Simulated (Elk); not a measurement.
**CuI (Marshite): optical spectra by all-electron TDDFT kernels and BSE**

Aim: the absorption spectrum of CuI (Marshite) from independent particles, RPA, two TDDFT kernels and the Bethe-Salpeter equation.

Program: Elk 11.2.3 (patched build). Level of theory: PBE with a scissors shift, linear response and BSE, all-electron APW+lo. Results are calculated unless marked as measured.

The database entry behind the starting cell differs from later determinations by our own check (about 0.15 % long (mineral sample)), so it need not match the best structure at ambient conditions.

## 1. The starting structure

The structure is cubic, space group F-43m (No. 216). Conventional cell: a = 6.063 Å, b = 6.063 Å, c = 6.063 Å, α = 90.00°, β = 90.00°, γ = 90.00°. Nearest to Cu lie 4 I at 2.63 Å. I has 4 Cu at 2.63 Å nearest. Farther neighbours and most contacts between anions are not listed.

The cell and positions come from the Crystallography Open Database and are kept as given unless a step says otherwise. Spin-orbit coupling is left out unless a step names it.

## 2. Ground state

Input file elk.in:

```
tasks
  0

xctype
  20

rgkmax
  8.5

gmaxvr
  18.0

lmaxapw
  10

lmaxo
  8

nxlo
  2

lorbcnd
  .true.

autolinengy
  .true.

tshift
  .false.

ngridk
  6 6 6

swidth
  0.0005

maxscl
  80

sppath
  './'

avec
  0.0000000000 5.7287047468 5.7287047468
  5.7287047468 -0.0000000000 5.7287047468
  5.7287047468 5.7287047468 0.0000000000

atoms
  2
  'Cu.in'
  1
  0.2500000000 0.2500000000 0.2500000000
  'I.in'
  1
  0.0000000000 0.0000000000 0.0000000000
```

On the command line:

```console
> OMP_NUM_THREADS=8 elk > log
```

Numbers of over 12 decimals in the logs are rounded to 6 here.

Output:

```text
┌─────────────────────────┐
│ Elk code version 11.2.3 │
└─────────────────────────┘

All units are atomic (Hartree, Bohr, etc.)

┌─────────────────────────────────────────────────┐
│ Ground-state run starting from atomic densities │
└─────────────────────────────────────────────────┘

Lattice vectors :
   0.000000000       5.728704747       5.728704747
   5.728704747      -0.000000000       5.728704747
   5.728704747       5.728704747       0.000000000

Reciprocal lattice vectors :
 -0.5483949326      0.5483949326      0.5483949326
  0.5483949326     -0.5483949326      0.5483949326
  0.5483949326      0.5483949326     -0.5483949326

Unit cell volume      :    376.0099302
Brillouin zone volume :   0.6596905920

Muffin-tin inner radius fraction :   0.1000000000E-01

Nuclei treated as point charges

Species : 1 (Cu)
 parameters loaded from : Cu.in
 name : copper
 nuclear charge    :   -29.00000000
 electronic charge :    29.00000000
 atomic mass :    115837.2717
 muffin-tin radius :    2.357377844
 number of radial points in muffin-tin :    993
 inner part over the whole radius :   0.9945403670E-02
 number on inner part of muffin-tin    :    701
 approximate nuclear radius :   0.7406004541E-04
 number of mesh points to nuclear radius :    336
 atomic positions (lattice), magnetic fields (Cartesian) :
  1 :   0.25000000  0.25000000  0.25000000    0.00000000  0.00000000  0.00000000

Species : 2 (I)
 parameters loaded from : I.in
 name : iodine
 nuclear charge    :   -53.00000000
 electronic charge :    53.00000000
 atomic mass :    231332.6972
 muffin-tin radius :    2.553825998
 number of radial points in muffin-tin :   1193
 inner part over the whole radius :   0.9882347993E-02
 number on inner part of muffin-tin    :    850
 approximate nuclear radius :   0.9002358621E-04
 number of mesh points to nuclear radius :    431
 atomic positions (lattice), magnetic fields (Cartesian) :
  1 :   0.00000000  0.00000000  0.00000000    0.00000000  0.00000000  0.00000000

Total number of atoms per unit cell :    2
Total muffin-tin volume :    124.6442144
 ratio of muffin-tin to unit cell volume :   0.3314918154

Spin treatment :
 spin-unpolarised

Number of Bravais lattice symmetries :   48
Number of crystal symmetries         :   24
Crystal has no inversion symmetry
Complex Hermitian eigensolver will be used

k-point grid :      6     6     6
k-point offset :    0.000000000       0.000000000       0.000000000
k-point set is reduced with full crystal symmetry group
Total number of k-points :       22

Muffin-tin radius times maximum |G+k| :    8.500000000
 using average radius
Maximum |G+k| for APW functions       :    3.461473103
Maximum (1/2)|G+k|²                   :    5.990898021
Maximum |G| for potential and density :    18.00000000
Constant for pseudocharge density :   11
 order of it for each species :   18  18
[...]
core electron kinetic       :      8854.9359900344
 Coulomb                     :     -17750.291937266
 Coulomb potential           :     -14196.842952363
 nuclear-nuclear             :     -837.88127469393
 electron-nuclear            :     -19643.598857959
 Hartree                     :      2731.1881953868
 Madelung                    :     -10651.870461084
 xc potential                :     -324.68355091188
 exchange                    :     -244.69198877799
 correlation                 :     -4.252701
 electron entropic           :    -0.33979529607072E-10
 total energy                :     -8774.4882579346

Difference between fixed linearisation and Fermi energies (dlefe) :  -0.1064810824

Density of states at Fermi energy :   0.8040051107E-05
 (states/Hartree/unit cell)

Estimated indirect band gap :   0.1587472600E-01
 from k-point 1 to k-point 1
Estimated direct band gap   :   0.1587472600E-01
 at k-point 1

Charges :
 core                        :    48.00000000
 valence                     :    34.00000000
 interstitial                :    3.287746526
 muffin-tins (core leakage)
  species : 1 (Cu)
   atom 1                    :    27.88109896     (  0.2169607462E-03)
  species : 2 (I)
   atom 1                    :    50.83115451     (  0.2671023156E-03)
 total in muffin-tins        :    78.71225347
 total calculated charge     :    81.99953046
 total charge                :    82.00000000
 error                       :   0.4695432443E-03

[... loops left out ...]

┌──────────────────┐
│ Loop number : 16 │
└──────────────────┘

Energies :
 Fermi                       :     0.164668
 sum of occupied eigenvalues :     -5288.5770833177
 electron kinetic            :      9228.8390530735
 core electron kinetic       :      8854.3286847562
 Coulomb                     :     -17753.605633338
 Coulomb potential           :     -14192.305766547
 nuclear-nuclear             :     -837.88127469393
 electron-nuclear            :     -19654.417372811
 Hartree                     :      2738.6930141670
 Madelung                    :     -10657.452750064
 xc potential                :     -325.11036984423
 exchange                    :     -245.08718673218
 correlation                 :     -4.256266
 electron entropic           :    -0.10219063197088E-11
 total energy                :     -8774.1100332076

Difference between fixed linearisation and Fermi energies (dlefe) :  -0.1025097191

Density of states at Fermi energy :   0.1999562343E-06
 (states/Hartree/unit cell)

Estimated indirect band gap :   0.4085981182E-01
 from k-point 1 to k-point 1
Estimated direct band gap   :   0.4085981182E-01
 at k-point 1

Charges :
 core                        :    48.00000000
 valence                     :    34.00000000
 interstitial                :    3.081260440
 muffin-tins (core leakage)
  species : 1 (Cu)
   atom 1                    :    28.07326401     (  0.2063356427E-03)
  species : 2 (I)
   atom 1                    :    50.84547555     (  0.2629684704E-03)
 total in muffin-tins        :    78.91873956
 total calculated charge     :    81.99957195
 total charge                :    82.00000000
 error                       :   0.4280499550E-03

┌──────────────────────────────┐
│ Self-consistent loop stopped │
└──────────────────────────────┘

Warning : core states of species 1 leak from the muffin-tin :   0.2063356427E-03

Warning : core states of species 2 leak from the muffin-tin :   0.2629684704E-03

Wrote STATE.OUT
```

The job ended after 12 s (8 threads of Arm Neoverse V2, shared host; peak memory 0.3 GiB; 59 s of CPU time).

Gap 1.11 eV, least direct gap 1.11 eV on this mesh.

## 3. TB09 potential

The TB09 potential is fitted to give wider gaps than a GGA at the cost of a density functional; the difference of the two least direct gaps sets the scissors shift.

elk.in, as its differences from that of step 2:

```diff
@@ -4,3 +4,3 @@
 xctype
-  20
+  100 208 12
 
@@ -18,9 +18,3 @@
 
-nxlo
-  2
-
 lorbcnd
-  .true.
-
-autolinengy
   .true.
@@ -37,3 +31,12 @@
 maxscl
-  80
+  35
+
+mixtype
+  3
+
+epspot
+  1.e-5
+
+epsengy
+  1.0
```

On the command line:

```console
> OMP_NUM_THREADS=8 elk > log
```

Output:

```text
┌─────────────────────────┐
│ Elk code version 11.2.3 │
└─────────────────────────┘

All units are atomic (Hartree, Bohr, etc.)

┌─────────────────────────────────────────────────┐
│ Ground-state run starting from atomic densities │
└─────────────────────────────────────────────────┘

Lattice vectors :
   0.000000000       5.728704747       5.728704747
   5.728704747      -0.000000000       5.728704747
   5.728704747       5.728704747       0.000000000

Reciprocal lattice vectors :
 -0.5483949326      0.5483949326      0.5483949326
[...]
species : 2 (I)
   atom 1                    :    51.00818713     (  0.2536787071E-03)
 total in muffin-tins        :    79.01485169
 total calculated charge     :    81.99962113
 total charge                :    82.00000000
 error                       :   0.3788733550E-03

Tran-Blaha '09 constant c :    1.264410264

┌──────────────────────────────┐
│ Self-consistent loop stopped │
└──────────────────────────────┘

Warning : core states of species 1 leak from the muffin-tin :   0.1785988190E-03

Warning : core states of species 2 leak from the muffin-tin :   0.2536787071E-03

Wrote STATE.OUT
[key lines of the parts left out:]
total energy                :     -8524.3788294578
```

Run time: 47 s. Hardware: 8 threads; peak memory 0.37 GiB.

Gap 2.26 eV, least direct gap 2.26 eV on this mesh. The potential's own target was not met, but the gap had settled. The shift taken is 1.146 eV.

## 4. Shifted mesh for spectra

Spectra converge faster on a mesh shifted off the symmetry points, so the states are solved again there.

elk.in, as its differences from that of step 3:

```diff
@@ -4,3 +4,3 @@
 xctype
-  100 208 12
+  20
 
@@ -18,3 +18,9 @@
 
+nxlo
+  2
+
 lorbcnd
+  .true.
+
+autolinengy
   .true.
@@ -24,4 +30,7 @@
 
+spinorb
+  .true.
+
 ngridk
-  6 6 6
+  4 4 4
 
@@ -31,12 +40,9 @@
 maxscl
-  35
+  80
 
-mixtype
-  3
+vkloff
+  0.05 0.15 0.25
 
-epspot
-  1.e-5
-
-epsengy
-  1.0
+nempty
+  10
```

On the command line:

```console
> OMP_NUM_THREADS=8 elk > log
```

Output:

```text
┌─────────────────────────┐
│ Elk code version 11.2.3 │
└─────────────────────────┘

All units are atomic (Hartree, Bohr, etc.)

┌─────────────────────────────────────────────────┐
│ Ground-state run starting from atomic densities │
└─────────────────────────────────────────────────┘

Lattice vectors :
   0.000000000       5.728704747       5.728704747
   5.728704747      -0.000000000       5.728704747
   5.728704747       5.728704747       0.000000000

Reciprocal lattice vectors :
 -0.5483949326      0.5483949326      0.5483949326
[...]
species : 1 (Cu)
   atom 1                    :   0.5627998590E-22 -0.5134868318E-22 -0.2856790128E-22
  species : 2 (I)
   atom 1                    :   0.5884975918E-22 -0.2904720755E-22 -0.3038261518E-22
 total in muffin-tins        :   0.1151297451E-21 -0.8039589074E-22 -0.5895051646E-22
 total moment                :  -0.5933582422E-21  0.3267782944E-21 -0.1128185430E-20

┌──────────────────────────────┐
│ Self-consistent loop stopped │
└──────────────────────────────┘

Warning : core states of species 1 leak from the muffin-tin :   0.2063394707E-03

Warning : core states of species 2 leak from the muffin-tin :   0.2630125418E-03

Wrote STATE.OUT
[key lines of the parts left out:]
total energy                :     -8774.1128830138
```

Wall time 81 s (8 threads); peak memory 0.79 GiB; 9.6 min of CPU time.

Gap 1.21 eV, least direct gap 1.21 eV on this mesh.

## 5. Independent particles

The simplest spectrum: a sum over transitions, no local fields.

elk.in, as its differences from that of step 4:

```diff
@@ -1,3 +1,4 @@
 tasks
-  0
+  120
+  121
 
@@ -36,8 +37,2 @@
 
-swidth
-  0.0005
-
-maxscl
-  80
-
 vkloff
@@ -47,2 +42,20 @@
   10
+
+swidth
+  0.00551
+
+scissor
+  0.04213
+
+gmaxrf
+  2.5
+
+wplot
+  225 100 0
+  0.0 0.4137
+
+optcomp
+  1 1
+  2 2
+  3 3
```

On the command line:

```console
> OMP_NUM_THREADS=8 elk > log
```

Output:

```text
┌─────────────────────────────────┐
│ Elk code version 11.2.3 started │
└─────────────────────────────────┘

Info(readinput): the functional depends on the density's gradient
 muffin-tin radial points multiplied by    2.00000
 (not where nrmtscf is given)

┌────────────────────┐
│ Current task : 120 │
└────────────────────┘

Warning(chksvso): spin-orbit splittings by the second variation are low [figures from our tests cut]: local-orbitals by j (lorbdm 7 and 8, zora) mend levels alone
Info(checkmt): changed muffin-tin radius of species 1 (Cu) from   2.4000 to   2.3574
[...]
Warning(chksvso): spin-orbit splittings by the second variation are low [figures from our tests cut]: local-orbitals by j (lorbdm 7 and 8, zora) mend levels alone

Warning(init1): few empty states an atom for a second variation :    10.00000000
 they are its basis, with spin, DFT+U, afieldc (12 by default), in Hartree-Fock and RDMFT; 30 and more for pressures
Info(dielectric): 1 of 64 k-points
Info(dielectric): 2 of 64 k-points
[... further progress lines ...]

Info(dielectric):
 dielectric tensor written to EPSILON_ij.OUT
 optical conductivity written to SIGMA_ij.OUT
 for components
  i = 1, j = 1
  i = 2, j = 2
  i = 3, j = 3

┌──────────────────┐
│ Elk code stopped │
└──────────────────┘
```

Run time: 5.5 s. Hardware: 8 threads; peak memory 0.32 GiB; 30 s of CPU time.

ε(0) = 6.40, tallest peak 12.9 at 5.45 eV.

## 6. RPA with local fields

Local fields come in through the Hartree kernel.

elk.in, as its differences from that of step 5:

```diff
@@ -1,4 +1,3 @@
 tasks
-  120
-  121
+  320
 
@@ -50,3 +49,3 @@
 gmaxrf
-  2.5
+  1.5
 
@@ -60,2 +59,5 @@
   3 3
+
+fxctype
+  1
```

On the command line:

```console
> OMP_NUM_THREADS=8 elk > log
```

Output:

```text
┌─────────────────────────────────┐
│ Elk code version 11.2.3 started │
└─────────────────────────────────┘

Info(readinput): the functional depends on the density's gradient
 muffin-tin radial points multiplied by    2.00000
 (not where nrmtscf is given)

┌────────────────────┐
│ Current task : 320 │
└────────────────────┘

Warning(chksvso): spin-orbit splittings by the second variation are low [figures from our tests cut]: local-orbitals by j (lorbdm 7 and 8, zora) mend levels alone
Info(checkmt): changed muffin-tin radius of species 1 (Cu) from   2.4000 to   2.3574
[...]
Info(tddftlr): 1 of 64 k-points
Info(tddftlr): 5 of 64 k-points
[... further progress lines ...]

Info(tddftlr):
 Dielectric tensor written to EPSILON_TDDFT_ij.OUT
 Inverse written to EPSINV_TDDFT_ij.OUT
 Macroscopic part written to EPSM_TDDFT_ij.OUT
 for components
  i = 1, j = 1
  i = 2, j = 2
  i = 3, j = 3

 Faraday angle parameters Δδ and Δβ written to FARADAY.OUT
 MOKE Kerr angle written to KERR_TDDFT.OUT
 Magnetic linear dichroism (MLD) spectrum written to MLD.OUT

 Note that the q-vector is zero and therefore the head of the
 tensor is a 3 × 3 matrix and the wings are 3 × ngrf matrices

┌──────────────────┐
│ Elk code stopped │
└──────────────────┘
```

The job ended after 12 s (8 threads; peak memory 0.4 GiB; 85 s of CPU time).

ε(0) = 5.92, tallest peak 11.4 at 5.45 eV.

## 7. Bootstrap kernel

The bootstrap kernel is long-ranged and tied to the screening, and can bind an exciton.

elk.in, as its differences from that of step 6:

```diff
@@ -61,3 +61,3 @@
 fxctype
-  1
+  210
```

On the command line:

```console
> OMP_NUM_THREADS=8 elk > log
```

Output:

```text
┌─────────────────────────────────┐
│ Elk code version 11.2.3 started │
└─────────────────────────────────┘

Info(readinput): the functional depends on the density's gradient
 muffin-tin radial points multiplied by    2.00000
 (not where nrmtscf is given)

┌────────────────────┐
│ Current task : 320 │
└────────────────────┘

Warning(chksvso): spin-orbit splittings by the second variation are low [figures from our tests cut]: local-orbitals by j (lorbdm 7 and 8, zora) mend levels alone
Info(checkmt): changed muffin-tin radius of species 1 (Cu) from   2.4000 to   2.3574
[...]
Info(tddftlr): done 10 bootstrap iterations
 head of matrix v⁻¹⸍² f_xc v⁻¹⸍² :   0.1341547920
  multiplied by -4π gives α :   -1.685838836

Info(tddftlr):
 Dielectric tensor written to EPSILON_TDDFT_ij.OUT
 Inverse written to EPSINV_TDDFT_ij.OUT
 Macroscopic part written to EPSM_TDDFT_ij.OUT
 for components
  i = 1, j = 1
  i = 2, j = 2
  i = 3, j = 3

 Faraday angle parameters Δδ and Δβ written to FARADAY.OUT
 MOKE Kerr angle written to KERR_TDDFT.OUT
 Magnetic linear dichroism (MLD) spectrum written to MLD.OUT

 Note that the q-vector is zero and therefore the head of the
 tensor is a 3 × 3 matrix and the wings are 3 × ngrf matrices

┌──────────────────┐
│ Elk code stopped │
└──────────────────┘
```

It took 12 s on 8 threads; peak memory 0.4 GiB; 85 s of CPU time.

ε(0) = 6.63, tallest peak 12.9 at 5.35 eV.

## 8. Adiabatic LDA kernel

A local kernel lacks the 1/q² term that binds excitons in a solid.

elk.in, as its differences from that of step 7:

```diff
@@ -61,3 +61,3 @@
 fxctype
-  210
+  3
```

On the command line:

```console
> OMP_NUM_THREADS=8 elk > log
```

Output:

```text
┌─────────────────────────────────┐
│ Elk code version 11.2.3 started │
└─────────────────────────────────┘

Info(readinput): the functional depends on the density's gradient
 muffin-tin radial points multiplied by    2.00000
 (not where nrmtscf is given)

┌────────────────────┐
│ Current task : 320 │
└────────────────────┘

Warning(chksvso): spin-orbit splittings by the second variation are low [figures from our tests cut]: local-orbitals by j (lorbdm 7 and 8, zora) mend levels alone
Info(checkmt): changed muffin-tin radius of species 1 (Cu) from   2.4000 to   2.3574
[...]
Info(tddftlr): 1 of 64 k-points
Info(tddftlr): 6 of 64 k-points
[... further progress lines ...]

Info(tddftlr):
 Dielectric tensor written to EPSILON_TDDFT_ij.OUT
 Inverse written to EPSINV_TDDFT_ij.OUT
 Macroscopic part written to EPSM_TDDFT_ij.OUT
 for components
  i = 1, j = 1
  i = 2, j = 2
  i = 3, j = 3

 Faraday angle parameters Δδ and Δβ written to FARADAY.OUT
 MOKE Kerr angle written to KERR_TDDFT.OUT
 Magnetic linear dichroism (MLD) spectrum written to MLD.OUT

 Note that the q-vector is zero and therefore the head of the
 tensor is a 3 × 3 matrix and the wings are 3 × ngrf matrices

┌──────────────────┐
│ Elk code stopped │
└──────────────────┘
```

Elapsed: 14 s, on 8 threads; peak memory 0.4 GiB; 86 s of CPU time.

ε(0) = 6.05, tallest peak 11.8 at 5.45 eV.

## 9. Inverse dielectric matrix

The static inverse dielectric matrix screens the electron-hole attraction in the next steps.

elk.in, as its differences from that of step 8:

```diff
@@ -1,3 +1,3 @@
 tasks
-  320
+  180
 
@@ -49,3 +49,3 @@
 gmaxrf
-  1.5
+  2.5
 
@@ -59,5 +59,2 @@
   3 3
-
-fxctype
-  3
```

On the command line:

```console
> OMP_NUM_THREADS=8 elk > log
```

Output:

```text
┌─────────────────────────────────┐
│ Elk code version 11.2.3 started │
└─────────────────────────────────┘

Info(readinput): the functional depends on the density's gradient
 muffin-tin radial points multiplied by    2.00000
 (not where nrmtscf is given)

┌────────────────────┐
│ Current task : 180 │
└────────────────────┘

Warning(chksvso): spin-orbit splittings by the second variation are low [figures from our tests cut]: local-orbitals by j (lorbdm 7 and 8, zora) mend levels alone
Info(checkmt): changed muffin-tin radius of species 1 (Cu) from   2.4000 to   2.3574
Info(checkmt): changed muffin-tin radius of species 2 (I) from   2.6000 to   2.5538

Warning(init1): few empty states an atom for a second variation :    10.00000000
 they are its basis, with spin, DFT+U, afieldc (12 by default), in Hartree-Fock and RDMFT; 30 and more for pressures

Info(epsinv): 1 of 10 q-points
Info(epsinv): 2 of 10 q-points
[... further progress lines ...]

Info(writeepsinv):
 inverse RPA dielectric function, ϵ⁻¹(G,G',q,w), written to EPSINV.OUT

┌──────────────────┐
│ Elk code stopped │
└──────────────────┘
```

Elapsed: 4.2 min, on 8 threads; peak memory 0.41 GiB.

(Continued in part 2 of 2.)

[Paths, hosts, dates, memory and timing lines, banners, echoed tables and standing remarks are left out of the program output.]

[Logs are printed without paths, hosts, clocks, repeated set-up lines and the standing remarks that a program may print on its own settings, such as how far it seeks lower states.]

[Runs of the session that timed out or met a known fault of the program may be left out.]

[Hosts, paths, dates, database ids (printed as entryN), source tags and the programs' standing remarks are cut or masked in the printed files.]
